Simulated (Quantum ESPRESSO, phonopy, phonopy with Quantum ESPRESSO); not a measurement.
Computed results, one entry a study.

```
NaI (Fm-3m): a volume series of phonon spectra
1.0
     0.00000    3.13146    3.13146
     3.13146    0.00000    3.13146
     3.13146    3.13146    0.00000
Na I
1 1
Direct
  0.00000 0.00000 0.00000
  0.50000 0.50000 0.50000
# method: DFT LDA, scalar-relativistic, plane waves, GBRV ultrasoft pseudopotentials
# program: Quantum ESPRESSO 7.5, phonopy with Quantum ESPRESSO 4.10.0 / 7.5 and phonopy 4.10.0
# settings of one run: cutoff 45 Ry, 6×6×6 k-mesh, fixed occupations, 2×2×2 supercell, supercell k mesh 3×3×3, displacement 0.02 Å
# volume expansion coefficient at 300 K: 132.8 1e-6/K
# isothermal bulk modulus at 300 K: 17.14 GPa
# C_P at 300 K: 26.23 J/mol-atom/K
# Grüneisen parameter at 300 K: 1.789
# mean mode Grüneisen parameter at 300 K: 1.66
```

Measured cost of this study's runs, whether or not they are used above (LDA, NaI, cutoff 45 Ry), on shared hosts:

| program | run | atoms | k-mesh | supercell | hardware | runs | wall time |
| --- | --- | --- | --- | --- | --- | --- | --- |
| Quantum ESPRESSO's pw.x | SCF | 2 | 6×6×6 | – | 4 MPI ranks of Arm Neoverse N1 | 7 | 5.3 to 6.5 s each |
| Quantum ESPRESSO's pw.x | cell relaxation | 2 | 6×6×6 | – | 4 MPI ranks of Arm Neoverse N1 | 1 | 37 s |
| Quantum ESPRESSO's ph.x | phonons by linear response | 2 | 6×6×6 | – | 4 MPI ranks of Arm Neoverse N1 | 6 | 96 s to 1.9 min each |
| Quantum ESPRESSO's pw.x | SCF | 16 in the unit cell | 3×3×3 | 2×2×2 | 2 MPI ranks of Arm Neoverse N1 | 7 | 5.8 to 8.2 min each |

Each time is that of one step. Some steps read the files of earlier runs, which need not all be listed here.

[Logs are printed without paths, hosts, clocks, repeated set-up lines and the standing remarks that a program may print on its own settings, such as how far it seeks lower states.]

[Hosts, paths, dates, database ids (printed as entryN), source tags and the programs' standing remarks are cut or masked in the printed files.]

[A step with changed settings may run another functional than the one named; its input shows which.]

[Pressures of single members of a volume series are the stress at the run's cutoff; with an incomplete basis they can lie off −dE/dV of the same runs, and they are not shown converged.]
